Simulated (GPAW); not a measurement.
Computed results, one entry a study.

**How KF (Carobbiite) absorbs and reflects light**

Symmetry: Fm-3m, No. 225, cubic system. Conventional cell: a = 5.344 Å, b = 5.344 Å, c = 5.344 Å, α = 90.00°, β = 90.00°, γ = 90.00°. Nearest to K lie 6 F at 2.67 Å. F has 6 K at 2.67 Å nearest. Farther neighbours and most contacts between anions are not listed.

```yaml
method: DFT, PBE, plane-wave PAW (GPAW data sets), scalar-relativistic, RPA, optical limit (and 2 further levels or steps)
program: GPAW 26.7.0
settings_of_one_run: response mesh 11×11×11, line width 0.1 eV, local field cutoff 60 eV, cutoff 500 eV, RPA kernel
cost: 3 runs, 33 s in all on 1 thread of Arm Neoverse V2, shared host (the runs of this entry)
notes: In this version of GPAW the matrix elements of the optical limit are incomplete, which can lower ε − 1 by up to a tenth where first-row anions or d states rule, and shift it by more in d metals. Excitons and phonon-assisted transitions are missing; PBE gaps are as a rule too small, which pulls the onset down and ε∞ up. Distinct maxima of Im ε, read by a parabola through the highest points, lie at 10.02 eV (1.5), 10.47 eV (1.8), 11.82 eV (1.4) and 18.86 eV (1.3).
electronic_dielectric_constant_eps_infinity_mean_over_x_y_and_z_by_symmetry_where_fewer_were_run_rpa: 1.89
main_peak_of_im_epsilon_first_axis: 10.5 eV
```

At this level (PBE, RPA) KF has ε∞ = 1.89 and n = 1.38 at 1550 nm, and Im ε peaks at 10.5 eV. On the mesh the gap is 6.18 eV and the least direct gap 6.18 eV.

[Machine, clock and banner lines and Python warnings are left out of the logs.]

[Logs are printed without paths, hosts, clocks, repeated set-up lines and the standing remarks that a program may print on its own settings, such as how far it seeks lower states.]

[Hosts, paths, dates, database ids (printed as entryN), source tags and the programs' standing remarks are cut or masked in the printed files.]
